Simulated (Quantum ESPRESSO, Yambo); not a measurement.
A series of runs on FeS2 (Marcasite).

```xyz
6
Lattice="4.4446 0.0000 0.0000 0.0000 5.4246 0.0000 0.0000 0.0000 3.3864" Properties=species:S:1:pos:R:3 pbc="T T T"
Fe    0.0000    0.0000    0.0000
Fe    2.2223    2.7123    1.6932
S     0.9191    2.0334    0.0000
S     3.5255    3.3912    0.0000
S     3.1414    0.6789    1.6932
S     1.3032    4.7457    1.6932
```

Geometry: measured (diffraction); atoms relaxed with PBE. The runs that relaxed it are not among those shown.

G0W0 on PBE (4×2×4 mesh, Godby-Needs plasmon pole) with the bands raised and the other setting held. Program: Yambo 5.3.0.

```tsv
run	1000 / bands	G0W0 gap (eV)
368 bands, screening to 122.5 eV	2.717	0.340
271 bands, screening to 122.5 eV	3.69	0.326
186 bands, screening to 122.5 eV	5.376	0.336
114 bands, screening to 122.5 eV	8.772	0.407
47 bands, screening to 122.5 eV	21.28	1.092
```

Fit the values against 1000 / bands by a straight line and predict the withheld run, 70 bands, screening to 122.5 eV (1000 / bands = 14.29). How good is the prediction?

Least squares: the means are x = 8.366 and y = 0.500 eV; Σ(x − x̄)(y − ȳ) = 9.816 and Σ(x − x̄)² = 229.6, so the slope is 0.04276.

G0W0: 0.143 +0.0428 x eV, with an r.m.s. residual of 0.067 eV. It predicts 0.753 eV; the run gave 0.596 eV, a miss of −0.157 eV, 21 % of the range of the series. The form is too simple for this series: the cheapest rung is not yet where the law holds.

With all rows in place the slope between neighbours lies between -0.01383 and +0.07099, so the series is no line and its intercept is not to be trusted.

Bands and cutoff are coupled, so one setting never gives the basis limit.

Limits: not at the basis limit; no spin polarisation; d states lean on the start; coarse k mesh.

Wall times in the study that this comes from, which may hold more runs than are used here (PBE, FeS2, 6 atoms, cutoff 82 Ry), on shared hosts:

| program | run | k-mesh | bands | hardware | wall time |
| --- | --- | --- | --- | --- | --- |
| Quantum ESPRESSO's pw.x | SCF | 6×4×6 | – | 4 MPI ranks of Arm Neoverse V1 | 76 s |
| Quantum ESPRESSO's pw.x | states at fixed density | 4×2×4 | 368 | 4 MPI ranks of Arm Neoverse V1 | 3.2 min |

Each time is that of one step. Some steps read the files of earlier runs, which need not all be listed here.

[Paths, hosts, dates, memory and timing lines, banners, echoed tables and standing remarks are left out of the program output.]

[Logs are printed without paths, hosts, clocks, repeated set-up lines and the standing remarks that a program may print on its own settings, such as how far it seeks lower states.]

[Runs of the session that timed out or met a known fault of the program may be left out.]

[Hosts, paths, dates, database ids (printed as entryN), source tags and the programs' standing remarks are cut or masked in the printed files.]

[This study's Quantum ESPRESSO runs used version 7.5.]
